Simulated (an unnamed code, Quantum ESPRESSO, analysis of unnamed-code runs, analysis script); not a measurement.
Records of electronic-structure calculations.

Where Al_N puts its levels in AlN (P6_3mc) (Quantum ESPRESSO). The cell holds 72 atoms: 37 Al and 35 N. Cell: a = 9.267 Å, b = 9.267 Å, c = 9.886 Å, α = 90.0°, β = 90.0°, γ = 120.0°. It derives from AlN (space group P6_3mc). Nearest the centre at fractional (0.556, 0.444, 0.440): Al35 at 0.69 Å, Al26 at 1.96 Å, Al58 at 1.99 Å, Al34 at 2.28 Å, Al33 at 2.81 Å, N36 at 2.85 Å, N59 at 3.06 Å, N32 at 3.06 Å. The cell carries charge +1. The calculation used Quantum ESPRESSO plane-wave DFT, LDA, GBRV 1.5 LDA potentials; relaxation of all atoms of a defect supercell at fixed charge in a uniform background (and 2 further levels or steps) in Quantum ESPRESSO 7.5 and analysis script, with k points one point (1/4, 1/4, 1/4), cutoff 544.228 eV, 147 bands, potential files N: n_lda_v1.2.uspp.F.UPF, Al: al_lda_v1.uspp.F.UPF, valence N: 5.0, Al: 3.0 e, potential kinds N: us, Al: us, LDA form PZ81, twin task dl-7e24a5340f72dcba, cell from the host's, relaxed in a run of its own in one of its runs. The gap of the host is 4.39 eV, the level (plus 2/plus 1) is 2.46 eV above the valence top and the level (plus 1/0) is 2.77 eV above the valence top. The level (0/minus 1) is 3.26 eV above the valence top, the level (minus 1/minus 2) is 3.80 eV above the valence top and the formation energy at charge plus 2, Fermi level at the valence top, the exchanged atoms from their elements is 7.01 eV. The formation energy at charge plus 1, Fermi level at the valence top, the exchanged atoms from their elements is 9.46 eV. The formation energy at charge 0, Fermi level at the valence top, the exchanged atoms from their elements is 12.23 eV, the formation energy at charge minus 1, Fermi level at the valence top, the exchanged atoms from their elements is 15.50 eV and the formation energy at charge minus 2, Fermi level at the valence top, the exchanged atoms from their elements is 19.29 eV. It took 5 runs, 18 min in all on 4 MPI ranks of Arm Neoverse V1, shared host (the runs of this entry). With Quantum ESPRESSO, Al_N has (+2/+1) at 2.46, (+1/0) at 2.77, (0/−1) at 3.26 and (−1/−2) at 3.80 eV above the valence top, in a gap of 4.39 eV (charges −2 to +2 were run). The largest correction, 0.935 eV at charge −2, is 1.059 eV from the point charge and -0.124 eV from the shift. The cell carries charge +1 in a uniform background. The program's warnings: negative rho and the system is metallic, specify occupations. Keep in mind: one k-point off the zone centre stands for the whole zone; LDA makes the gap too small and tends to spread out bound carriers.

[Hosts, paths, dates, database ids (printed as entryN), source tags and the programs' standing remarks are cut or masked in the printed files.]
